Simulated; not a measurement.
## S_F (+1) in a 54-atom cell of LiF (Fm-3m)

How does the lattice of LiF (Fm-3m) respond to S_F at charge +1, and which states lie at the filling edge? The model is a cell of 54 host atoms with 1 F taken out and 1 S put in.

Method: plane-wave PAW DFT, PBEsol; relaxation and single points of a defect supercell at fixed charge in a uniform background.

**1. Set-up**

The cell holds 54 atoms: 27 Li, 26 F and 1 S. Cell: a = 8.499 Å, b = 8.499 Å, c = 8.499 Å, α = 60.0°, β = 60.0°, γ = 60.0°. It derives from LiF (space group Fm-3m). Nearest the centre at fractional (0.500, 0.500, 0.500): S28 at 0.00 Å, Li29 at 2.00 Å, Li35 at 2.00 Å, Li51 at 2.00 Å, Li47 at 2.00 Å, Li45 at 2.00 Å, Li33 at 2.00 Å, F12 at 2.83 Å. The cell carries charge +1.

The host's dielectric constants go in as inputs: 2.09 for the electrons alone, 9.46 with the ions, from a response run on this crystal (DFPT, PBEsol) at that run's own cell.

The cell's shortest repeat is 8.5 Å.

The run is spin-polarised, with the moment locked to 2 μB.

**2. Relaxation, PBEsol**

Each atom starts 0.05 Å or so off its site in a random direction: a symmetric start keeps its symmetry, and would miss off-centre moves and Jahn–Teller distortions. Forces are taken at one point at (¼, ¼, ¼). The cell holds 1 electron fewer than the neutral one, with a uniform background that keeps it neutral on the whole. The moment is locked at 2 μB to get this spin state; other moments, where tried, are runs of their own.

Contents of qp1_M2.relax/input.yaml:

```yaml
crystal:
  lattice:
    - [0.0, 6.00988155, 6.00988155]
    - [6.00988155, 0.0, 6.00988155]
    - [6.00988155, 6.00988155, 0.0]
  atoms:
    - { symbol: Li, position: [0.0, 0.0, 0.0] }
    - { symbol: F, position: [0.16666667, 0.16666667, 0.16666667] }
    - { symbol: Li, position: [0.0, 0.0, 0.33333333] }
    - { symbol: F, position: [0.16666667, 0.16666667, 0.5] }
    - { symbol: Li, position: [0.0, 0.0, 0.66666667] }
    - { symbol: F, position: [0.16666667, 0.16666667, 0.83333333] }
    - { symbol: Li, position: [0.0, 0.33333333, 0.0] }
    - { symbol: F, position: [0.16666667, 0.5, 0.16666667] }
    - { symbol: Li, position: [0.0, 0.33333333, 0.33333333] }
    - { symbol: F, position: [0.16666667, 0.5, 0.5] }
    - { symbol: Li, position: [0.0, 0.33333333, 0.66666667] }
    - { symbol: F, position: [0.16666667, 0.5, 0.83333333] }
    - { symbol: Li, position: [0.0, 0.66666667, 0.0] }
    - { symbol: F, position: [0.16666667, 0.83333333, 0.16666667] }
    - { symbol: Li, position: [0.0, 0.66666667, 0.33333333] }
    - { symbol: F, position: [0.16666667, 0.83333333, 0.5] }
    - { symbol: Li, position: [0.0, 0.66666667, 0.66666667] }
    - { symbol: F, position: [0.16666667, 0.83333333, 0.83333333] }
    - { symbol: Li, position: [0.33333333, 0.0, 0.0] }
    - { symbol: F, position: [0.5, 0.16666667, 0.16666667] }
    - { symbol: Li, position: [0.33333333, 0.0, 0.33333333] }
    - { symbol: F, position: [0.5, 0.16666667, 0.5] }
    - { symbol: Li, position: [0.33333333, 0.0, 0.66666667] }
    - { symbol: F, position: [0.5, 0.16666667, 0.83333333] }
    - { symbol: Li, position: [0.33333333, 0.33333333, 0.0] }
    - { symbol: F, position: [0.5, 0.5, 0.16666667] }
    - { symbol: Li, position: [0.33333333, 0.33333333, 0.33333333] }
    - { symbol: S, position: [0.5, 0.5, 0.5] }
    - { symbol: Li, position: [0.33333333, 0.33333333, 0.66666667] }
    - { symbol: F, position: [0.5, 0.5, 0.83333333] }
    - { symbol: Li, position: [0.33333333, 0.66666667, 0.0] }
    - { symbol: F, position: [0.5, 0.83333333, 0.16666667] }
    - { symbol: Li, position: [0.33333333, 0.66666667, 0.33333333] }
    - { symbol: F, position: [0.5, 0.83333333, 0.5] }
    - { symbol: Li, position: [0.33333333, 0.66666667, 0.66666667] }
    - { symbol: F, position: [0.5, 0.83333333, 0.83333333] }
    - { symbol: Li, position: [0.66666667, 0.0, 0.0] }
    - { symbol: F, position: [0.83333333, 0.16666667, 0.16666667] }
    - { symbol: Li, position: [0.66666667, 0.0, 0.33333333] }
    - { symbol: F, position: [0.83333333, 0.16666667, 0.5] }
    - { symbol: Li, position: [0.66666667, 0.0, 0.66666667] }
    - { symbol: F, position: [0.83333333, 0.16666667, 0.83333333] }
    - { symbol: Li, position: [0.66666667, 0.33333333, 0.0] }
    - { symbol: F, position: [0.83333333, 0.5, 0.16666667] }
    - { symbol: Li, position: [0.66666667, 0.33333333, 0.33333333] }
    - { symbol: F, position: [0.83333333, 0.5, 0.5] }
    - { symbol: Li, position: [0.66666667, 0.33333333, 0.66666667] }
    - { symbol: F, position: [0.83333333, 0.5, 0.83333333] }
    - { symbol: Li, position: [0.66666667, 0.66666667, 0.0] }
    - { symbol: F, position: [0.83333333, 0.83333333, 0.16666667] }
    - { symbol: Li, position: [0.66666667, 0.66666667, 0.33333333] }
    - { symbol: F, position: [0.83333333, 0.83333333, 0.5] }
    - { symbol: Li, position: [0.66666667, 0.66666667, 0.66666667] }
    - { symbol: F, position: [0.83333333, 0.83333333, 0.83333333] }
  host:
    repeats: [3, 3, 3]
    atoms:
      - { symbol: Li, position: [0.0, 0.0, 0.0] }
      - { symbol: F, position: [0.5, 0.5, 0.5] }
total_charge: 1
basis:
  ecutwfc: 420
  xc_grid: 2
hamiltonian:
  xc: pbesol
  pseudopotentials: { kind: paw, paw: { folder: soft_1 }, xc_functional: pbe }
kpoints:
  mp_grid: { grid: [1, 1, 1], shift: [0.25, 0.25, 0.25] }
magnetization:
  spin_polarized: true
  initial_magnetization: 2
  spin_locking: { lock_magnetization: hard }
scf:
  occupations: { method: fixed }
  max_iter: 80
output:
  forces: true
  charged_corrections:
    epsilon: 2.09
    static_epsilon: 9.46
    defect_position: [0.5, 0.5, 0.5]
relax:
  f_tol: 0.02
  max_steps: 80
  random_displacement: { amplitude: 0.05, seed: 8874 }
checkpoint:
  write: "../qp1_M2.relax.run"
  compress: false
  write_wavefunctions: true
  write_every: 100000
```

Started as:

```console
$ dft run input.yaml --threads 4 --pin off --max-ram 7536MiB --backend cpu --events-out ev --progress --plain --runs-dir out
```

Numbers of over 12 decimals in the logs are rounded to 6 here.

What it wrote:

```text
[... repeated set-up lines and file paths are left out, and long positions are rounded to six places ...]
Engine: dft, aarch64-unknown-linux-gnu
Pseudopotentials: kind: paw
Pseudopotential: Li, paw, valence charge 3, recommended cutoff 420 eV (normal), soft_1/Li.paw
Pseudopotential: F, paw, valence charge 7, recommended cutoff 420 eV (normal), soft_1/F.paw
Pseudopotential: S, paw, valence charge 6, recommended cutoff 420 eV (normal), soft_1/S.paw
Functional definition: PBEsol
  exchange = pbesol_x
  correlation = pbesol_c
Crystal: 54 atoms, lattice volume = 434.138 Å³
Basis set: ecut = 420 eV, 8441 PW (Γ), exchange–correlation on 120×120×120 points (8 copies of the dense FFT grid, shifted against one another)
Bands: 189, of which v1, the nominal top of the filled ones, is band 134 counted from 1 (133 counted from 0)
Symmetry: 1 space group operations
k-points: 1
Non-local potential: Li, projectors of the file, l = 0: 3, l = 1: 2, l = 2: 1
Non-local potential: F, projectors of the file, l = 0: 2, l = 1: 2, l = 2: 1
Non-local potential: S, projectors of the file, l = 0: 2, l = 1: 2, l = 2: 1
PAW form: soft (Blöchl's): semilocal exchange-correlation on the pseudo side does not see the compensation charge
PAW frozen core: F, regenerated for the run's functional, and the local potential with it (the file was generated under x = pbe(κ = 0.804, μ = 0.219515), c = pbe(β = 0.066725))
PAW frozen core: S, regenerated for the run's functional, and the local potential with it (the file was generated under x = pbe(κ = 0.804, μ = 0.219515), c = pbe(β = 0.066725))
PAW one-centre angular grid: Li, 110 points (default); XC on 64 Gauss nodes
PAW one-centre angular grid: F, 110 points (default); XC on 64 Gauss nodes
PAW one-centre angular grid: S, 110 points (default); XC on 64 Gauss nodes
Initial density: superposition of atomic densities (chi_scale 0.1, normalization cell, long waves kept (reshape's long-wave potential 0.56 eV rms))
Starting moments: Σ|m| = 2 μB on 54 of 54 sites
Initial wavefunctions: pseudopotential atomic-orbital guess
Functional: x = pbesol(κ = 0.804, μ = 0.123457), c = pbesol(β = 0.046)
SCF iter   1: F=—  HF=-27261.012606 eV  |F-HF|=—  |Δ(HF+E_count)|=         —  Δρ=4.77e-2 (↑3.35e-2 ↓4.77e-2)  dr2=3.73e1  dr2_m=5.35e-1  M=2.000 μB ∫|m|=2.030 μB  β_m=0.30  ethr=3.10e-3  ⟨swp⟩=6.0  Hψ=1150  notcnv=0  defer=102
preconditioner: auto → Resta (q_TF=auto, 2.518 Å⁻¹)  ε∞=2.9  [insulator: Δε(μ)=0.075 eV  Ē_g=18.887 eV  n_scr=112 (ndim 8)  ℏωp=26.1 eV  f_vac=0.000  ε∞_Penn≈2.9]
spin=Collinear: Resta preconditioning applied to the charge; magnetization (m = ρ↑ − ρ↓) channel mixes plain (no charge-response kernel on spin).
SCF iter   2: F=—  HF=-27256.237197 eV  |F-HF|=—  |Δ(HF+E_count)|=    4.78e0  Δρ=3.37e-2 (↑2.22e-2 ↓3.37e-2)  dr2=9.72e0  dr2_m=5.78e-1  M=2.000 μB ∫|m|=2.099 μB  β_m=0.38  ethr=3.10e-3  ⟨swp⟩=2.5  Hψ=565  notcnv=0  defer=104
SCF iter   3: F=—  HF=-27256.694884 eV  |F-HF|=—  |Δ(HF+E_count)|=   4.58e-1  Δρ=2.32e-2 (↑1.53e-2 ↓2.32e-2)  dr2=3.09e0  dr2_m=3.72e-1  M=2.000 μB ∫|m|=2.116 μB  β_m=0.42  ethr=3.10e-3  ⟨swp⟩=2.5  Hψ=491  notcnv=0  defer=104
SCF iter   4: F=—  HF=-27257.100821 eV  |F-HF|=—  |Δ(HF+E_count)|=   4.06e-1  Δρ=1.48e-2 (↑9.10e-3 ↓1.48e-2)  dr2=1.24e0  dr2_m=1.71e-1  M=2.000 μB ∫|m|=2.103 μB  β_m=0.51  ethr=1.15e-3  ⟨swp⟩=2.0  Hψ=401  notcnv=0  defer=104
SCF iter   5: F=—  HF=-27257.293955 eV  |F-HF|=—  |Δ(HF+E_count)|=   1.93e-1  Δρ=7.90e-3 (↑5.13e-3 ↓7.90e-3)  dr2=4.41e-1  dr2_m=3.83e-2  M=2.000 μB ∫|m|=2.094 μB  β_m=0.54  ethr=4.61e-4  ⟨swp⟩=2.5  Hψ=417  notcnv=0  defer=106
SCF iter   6: F=—  HF=-27257.323229 eV  |F-HF|=—  |Δ(HF+E_count)|=   2.93e-2  Δρ=3.62e-3 (↑1.47e-3 ↓3.62e-3)  dr2=8.41e-2  dr2_m=9.58e-3  M=2.000 μB ∫|m|=2.098 μB  β_m=0.54  ethr=1.65e-4  ⟨swp⟩=2.5  Hψ=504  notcnv=0  defer=106
SCF iter   7: F=—  HF=-27257.322179 eV  |F-HF|=—  |Δ(HF+E_count)|=   1.05e-3  Δρ=1.82e-3 (↑5.48e-4 ↓1.82e-3)  dr2=1.78e-2  dr2_m=3.22e-3  M=2.000 μB ∫|m|=2.097 μB  β_m=0.56  ethr=3.14e-5  ⟨swp⟩=2.5  Hψ=423  notcnv=0  defer=106
SCF iter   8: F=—  HF=-27257.322389 eV  |F-HF|=—  |Δ(HF+E_count)|=   2.09e-4  Δρ=1.05e-3 (↑2.76e-4 ↓1.05e-3)  dr2=5.52e-3  dr2_m=1.25e-3  M=2.000 μB ∫|m|=2.097 μB  β_m=0.68  ethr=6.63e-6  ⟨swp⟩=2.5  Hψ=365  notcnv=0  defer=106
SCF iter   9: F=—  HF=-27257.323242 eV  |F-HF|=—  |Δ(HF+E_count)|=   8.53e-4  Δρ=5.12e-4 (↑1.09e-4 ↓5.12e-4)  dr2=1.26e-3  dr2_m=2.48e-4  M=2.000 μB ∫|m|=2.098 μB  β_m=0.70  ethr=2.06e-6  ⟨swp⟩=2.0  Hψ=494  notcnv=0  defer=106
SCF iter  10: F=—  HF=-27257.323178 eV  |F-HF|=—  |Δ(HF+E_count)|=   6.40e-5  Δρ=2.01e-4 (↑9.52e-5 ↓2.01e-4)  dr2=2.35e-4  dr2_m=3.11e-5  M=2.000 μB ∫|m|=2.098 μB  β_m=0.66  ethr=4.69e-7  ⟨swp⟩=2.0  Hψ=442  notcnv=0  defer=106
SCF iter  11: F=—  HF=-27257.323160 eV  |F-HF|=—  |Δ(HF+E_count)|=   1.77e-5  Δρ=1.55e-4 (↑3.47e-5 ↓1.55e-4)  dr2=9.83e-5  dr2_m=2.50e-5  M=2.000 μB ∫|m|=2.098 μB  β_m=0.69  ethr=8.75e-8  ⟨swp⟩=2.0  Hψ=492  notcnv=0  defer=106
SCF iter  12: F=—  HF=-27257.323165 eV  |F-HF|=—  |Δ(HF+E_count)|=   5.50e-6  Δρ=3.99e-5 (↑2.16e-5 ↓3.99e-5)  dr2=8.99e-6  dr2_m=1.24e-6  M=2.000 μB ∫|m|=2.098 μB  β_m=0.62  ethr=3.73e-9  ⟨swp⟩=2.5  Hψ=1126  notcnv=0
SCF iter  13: F=—  HF=-27257.323165 eV  |F-HF|=—  |Δ(HF+E_count)|=   3.48e-7  Δρ=3.19e-5 (↑7.85e-6 ↓3.19e-5)  dr2=4.24e-6  dr2_m=1.09e-6  M=2.000 μB ∫|m|=2.098 μB  β_m=0.65  ethr=3.35e-9  ⟨swp⟩=3.0  Hψ=816  notcnv=0
SCF iter  14: F=—  HF=-27257.323165 eV  |F-HF|=—  |Δ(HF+E_count)|=   8.69e-8  Δρ=1.52e-5 (↑4.20e-6 ↓1.52e-5)  dr2=1.04e-6  dr2_m=2.37e-7  M=2.000 μB ∫|m|=2.098 μB  β_m=0.73  ethr=1.58e-9  ⟨swp⟩=3.0  Hψ=816  notcnv=0
SCF iter  15: F=-27257.323165 eV  HF=-27257.323165 eV  |F-HF|=9.72e-8  |Δ(HF+E_count)|=   1.66e-8  Δρ=6.27e-6 (↑2.44e-6 ↓6.27e-6)  dr2=1.94e-7  dr2_m=3.54e-8  M=2.000 μB ∫|m|=2.098 μB  ethr=3.88e-10  ⟨swp⟩=2.5  Hψ=736  notcnv=0
SCF 1 converged in 15 iterations: F = -27257.323165 eV  dr2 = 1.94e-7
  greatest PAW one-centre occupation: 1.000 electrons in one spin orbital (limit 2), on the Li atom at site 32 (counted from 0), in its partial waves of l = 0
relax step   1: F+E_penalty+E_count = -27257.32316496 eV  Δ(F+E_penalty+E_count) = +0.000e0 eV  max|allowed force component| = 4.254e0 eV/Å  Δτ_max = 0.0000 Å  (15 SCF iters, dr2 threshold 1.00e-5 eV, accepted)
[... the SCF cycles and remarks between the steps are left out from here to the last step ...]
relax step   2: F+E_penalty+E_count = -27259.03134077 eV  Δ(F+E_penalty+E_count) = -1.708e0 eV  max|allowed force component| = 2.577e0 eV/Å  Δτ_max = 0.1178 Å  (7 SCF iters, dr2 threshold 1.00e-4 eV, accepted)
relax step   3: F+E_penalty+E_count = -27259.92966814 eV  Δ(F+E_penalty+E_count) = -8.983e-1 eV  max|allowed force component| = 1.012e0 eV/Å  Δτ_max = 0.2000 Å  (6 SCF iters, dr2 threshold 1.00e-4 eV, accepted)
relax step   4: F+E_penalty+E_count = -27260.19818174 eV  Δ(F+E_penalty+E_count) = -2.685e-1 eV  max|allowed force component| = 1.123e-1 eV/Å  Δτ_max = 0.1040 Å  (5 SCF iters, dr2 threshold 1.00e-4 eV, accepted)
relax step   5: F+E_penalty+E_count = -27260.20821468 eV  Δ(F+E_penalty+E_count) = -1.003e-2 eV  max|allowed force component| = 1.648e-1 eV/Å  Δτ_max = 0.0868 Å  (8 SCF iters, dr2 threshold 7.89e-7 eV, accepted)
relax step   6: F+E_penalty+E_count = -27260.22983777 eV  Δ(F+E_penalty+E_count) = -2.162e-2 eV  max|allowed force component| = 2.612e-2 eV/Å  Δτ_max = 0.0459 Å  (7 SCF iters, dr2 threshold 1.70e-6 eV, accepted)
SCF iter   1: F=—  HF=-27260.230389 eV  |F-HF|=—  |Δ(HF+E_count)|=         —  Δρ=4.33e-4 (↑3.34e-4 ↓4.33e-4)  dr2=8.89e-4  dr2_m=5.39e-5  M=2.000 μB ∫|m|=2.083 μB  β_m=0.30  ethr=3.13e-6  ⟨swp⟩=4.5  Hψ=656  notcnv=0  defer=106
SCF iter   2: F=—  HF=-27260.230457 eV  |F-HF|=—  |Δ(HF+E_count)|=   6.81e-5  Δρ=3.02e-4 (↑2.34e-4 ↓3.02e-4)  dr2=4.27e-4  dr2_m=2.70e-5  M=2.000 μB ∫|m|=2.083 μB  β_m=0.63  ethr=3.32e-7  ⟨swp⟩=1.0  Hψ=394  notcnv=0  defer=106
SCF iter   3: F=—  HF=-27260.230553 eV  |F-HF|=—  |Δ(HF+E_count)|=   9.57e-5  Δρ=4.26e-5 (↑4.26e-5 ↓4.24e-5)  dr2=1.86e-5  dr2_m=5.58e-7  M=2.000 μB ∫|m|=2.083 μB  β_m=0.61  ethr=1.59e-7  ⟨swp⟩=2.5  Hψ=499  notcnv=0  defer=97
SCF iter   4: F=—  HF=-27260.231117 eV  |F-HF|=—  |Δ(HF+E_count)|=   5.64e-4  Δρ=1.60e-5 (↑1.12e-5 ↓1.60e-5)  dr2=2.18e-6  dr2_m=1.65e-7  M=2.000 μB ∫|m|=2.083 μB  β_m=0.68  ethr=6.96e-9  ⟨swp⟩=2.0  Hψ=485  notcnv=0  defer=95
SCF iter   5: F=—  HF=-27260.231117 eV  |F-HF|=—  |Δ(HF+E_count)|=   3.35e-8  Δρ=4.81e-6 (↑4.53e-6 ↓4.81e-6)  dr2=2.15e-7  dr2_m=5.37e-9  M=2.000 μB ∫|m|=2.083 μB  β_m=0.68  ethr=8.12e-10  ⟨swp⟩=2.0  Hψ=462  notcnv=0  defer=95
SCF iter   6: F=-27260.231117 eV  HF=-27260.231117 eV  |F-HF|=4.18e-9  |Δ(HF+E_count)|=   1.55e-8  Δρ=1.87e-6 (↑1.69e-6 ↓1.87e-6)  dr2=3.47e-8  dr2_m=1.40e-9  M=2.000 μB ∫|m|=2.083 μB  ethr=3.73e-11  ⟨swp⟩=4.0  Hψ=967  notcnv=0
SCF 7 converged in 6 iterations: F = -27260.231117 eV  dr2 = 3.47e-8
relax step   7: F+E_penalty+E_count = -27260.23111710 eV  Δ(F+E_penalty+E_count) = -1.279e-3 eV  max|allowed force component| = 1.398e-2 eV/Å  Δτ_max = 0.0051 Å  (6 SCF iters, accepted)
NSCF: frozen V_eff on 1 k-points
the band table was solved once a step of the walk had ended and its energy, with any forces and stress, was formed, with the checks that follow a solve (1874 applications of the Hamiltonian). They found nothing against the state; [...]
SCF converged after 6 iterations
Stability checked in part: among states of this total moment the steps that led to this state did not find it unstable. No probe was made; neither looks for a lower state of another moment (fixed_total_moment; see scf.lower_state_search)
Magnetization: 2.0000 μB (135.0000 up, 133.0000 down)
Absolute magnetization: 2.0808 μB (∫|ρ↑−ρ↓|, with the PAW one-centre terms)
Spin contamination: 0.0031 ħ² per cell (⟨S²⟩ above its minimum at these occupations)
Per-site moments (μB) at R_I (Å): [(1.4759285078791288e-5, 0.804692), (-0.000100091, 0.820239), (0.000112289, 0.817018), [... 51 left out ...]
Free energy (F): -27260.231117 eV
Harris-Foulkes:  -27260.231117 eV  (|F-HF|=4.18e-9)
Internal energy: -27260.231117 eV  (E = F + TS)
E sigma→0 (E₀):  -27260.231117 eV
Fermi energy:    3.151624 (↑ 2.650514, ↓ 3.151624) eV
--- Per-component energies (eV) ---
  E_band       = -3038.663924
  E_kinetic    = 5727.717015
  E_local      = -17078.502981  (includes V_loc(G=0)·N_el)
  E_nonlocal   = 1788.139384
  E_hartree    = 5921.733466
  E_xc         = -2323.214530
  E_vxc        = -2970.245496  (∫ρ·V_xc dr)
  E_paw        = -6357.842889  (= ΣΔE_a)
  E_vpaw       = -2349.269360  (= ΣTr[D̂ρ^β])
  E_aug_tail   = 0.025819  (compensation charges beyond the density's cutoff)
  E_ewald      = -14939.451859
  E_core_change = 1.165459  (= ΣΔE_core)
  E_smearing   = -0.000000  (= −TS)
  E_closure    = -0.000000  (closes the sum)
  E_deformation_potential = 16.108096  (in the stress; not in F)
  Σ components = -27260.231117   (vs F -27260.231117, Δ=0.00e0)
--- Forces (eV/Å), atoms counted from 1 ---
  atom   1  Li    -0.00448720     0.00096041    -0.00267612
  atom   2  F      0.00286426     0.00072860     0.00021468
  [... 7 atoms left out ...]
  atom  10  F     -0.00707806    -0.00618500    -0.01398163
  [... 13 atoms left out ...]
  atom  24  F      0.00334816     0.00433098    -0.00524891
  [... 3 atoms left out ...]
  atom  28  S     -0.00386463    -0.00035353    -0.00459699
  atom  29  Li     0.00071246     0.00479154     0.00677304
  [... 2 atoms left out ...]
  atom  32  F      0.00105389    -0.00049941     0.00018968
  atom  33  Li     0.01351611    -0.00210478     0.01266014
  [... 1 atom left out ...]
  atom  35  Li    -0.00483896    -0.00606661    -0.00370985
  [... 9 atoms left out ...]
  atom  45  Li     0.00574763    -0.00115065     0.00690364
  [... 1 atom left out ...]
  atom  47  Li    -0.00509570    -0.00763370     0.00427358
  [... 3 atoms left out ...]
  atom  51  Li    -0.00819683    -0.00544554    -0.00226286
  [... 3 atoms left out ...]
  max |Σ_I F_I| component: 1.07e-4 eV/Å
--- Charged-cell corrections in eV (Makov–Payne, q = +1.000 e, ε = 9.460) ---
  F (periodic)     = -27260.231117  (uncorrected; the corrections below are reported, never added to it)
  E_corr1          = +0.290309  (monopole, q²α_M/2εL)
  F Makov-Payne    = -27259.940808  (F + E_corr1; no measured alignment; for a localised charge, not one spread in a band: unchecked)
  no potential alignment in this run, which stands beside a crystal: run the host's input off dft write-host-input, and read the two finished runs by dft place-levels (neither reads a slab, a wire or a sheet, whose cell leaves a vacuum)
--- Band table (eV) ---
  k-point 0 ↑: bands = ["-38.9344", "-38.9266", "-38.9216", "-38.9208", [... 181 left out ...] "18.5046", "18.6919", "18.7005", "18.7018"]
  k-point 0 ↓: bands = ["-38.9289", "-38.9212", "-38.9160", "-38.9153", [... 181 left out ...] "18.5174", "18.7370", "18.7732", "18.7744"]
--- Relaxed structure (7 steps of the walk, 7 accepted, 0 SCFs on fresh bases) ---
  F+E_penalty+E_count = -27260.23111710 eV   max|allowed force component| = 1.398e-2 eV/Å
  atoms:
    - { symbol: Li, position: [-0.000872, -0.000283, 0.000252] }
    - { symbol: F, position: [0.164950, 0.165318, 0.165884] }
    [... 7 atoms left out ...]
    - { symbol: F, position: [0.160428, 0.498085, 0.498567] }
    [... 13 atoms left out ...]
    - { symbol: F, position: [0.499278, 0.171505, 0.828212] }
    [... 3 atoms left out ...]
    - { symbol: S, position: [0.498950, 0.500213, 0.499904] }
    - { symbol: Li, position: [0.308989, 0.309856, 0.677469] }
    [... 2 atoms left out ...]
    - { symbol: F, position: [0.499224, 0.827730, 0.172000] }
    - { symbol: Li, position: [0.309156, 0.675614, 0.310181] }
    [... 1 atom left out ...]
    - { symbol: Li, position: [0.322048, 0.689575, 0.690362] }
    [... 9 atoms left out ...]
    - { symbol: Li, position: [0.676396, 0.309216, 0.310710] }
    [... 1 atom left out ...]
    - { symbol: Li, position: [0.688566, 0.322049, 0.690610] }
    [... 3 atoms left out ...]
    - { symbol: Li, position: [0.689022, 0.689833, 0.323373] }
    [... 3 atoms left out ...]
```

It took 56 s on 4 threads of Arm Neoverse V1, shared host; peak memory 1.2 GiB.

Relaxation path:

| step | energy less that of the first step (eV) | largest force component (eV/Å) |
| --- | --- | --- |
| 1 | 0.0000 | 4.2536 |
| 2 | -1.7082 | 2.5773 |
| 3 | -2.6065 | 1.0116 |
| 4 | -2.8750 | 0.1123 |
| 5 | -2.8850 | 0.1648 |
| 6 | -2.9067 | 0.0261 |
| 7 | -2.9080 | 0.0140 |

The atoms that moved most (Å, from the sites as typed, ahead of the random displacement, the mean shift of all atoms taken out):

| atom | dx | dy | dz | length |
| --- | --- | --- | --- | --- |
| Li33 | -0.084 | -0.281 | -0.084 | 0.305 |
| Li51 | 0.081 | 0.078 | 0.282 | 0.303 |
| Li35 | 0.281 | 0.078 | 0.078 | 0.302 |
| Li45 | -0.280 | -0.074 | -0.078 | 0.300 |
| Li29 | -0.075 | -0.077 | -0.279 | 0.299 |
| Li47 | 0.077 | 0.279 | 0.072 | 0.299 |
| Li27 | -0.040 | -0.038 | -0.040 | 0.068 |
| Li53 | 0.039 | 0.040 | 0.038 | 0.068 |

The largest force component ends at 0.0140 eV/Å, within the tolerance of 0.02 eV/Å. The energy fell by 2.91 eV, counted from the randomly displaced start.

Neighbours of S28 at the end:

| atom | distance (Å) |
| --- | --- |
| Li33 | 2.284 |
| Li51 | 2.285 |
| Li35 | 2.285 |
| Li45 | 2.287 |
| Li47 | 2.288 |
| Li29 | 2.288 |
| F32 | 2.785 |
| F16 | 2.786 |
| F12 | 2.787 |
| F44 | 2.790 |
| F40 | 2.792 |
| F24 | 2.792 |

[end of part 1 of 2]

[Logs are printed without paths, hosts, clocks, repeated set-up lines and the standing remarks that a program may print on its own settings, such as how far it seeks lower states.]

[Hosts, paths, dates, database ids (printed as entryN), source tags and the programs' standing remarks are cut or masked in the printed files.]

[A defect's name tells the site on which it was built; relaxed atoms can leave that site.]

[For some hosts the program warned that the k-mesh of the response run may be too coarse for force constants and the static dielectric constant; such warnings are not shown here.]
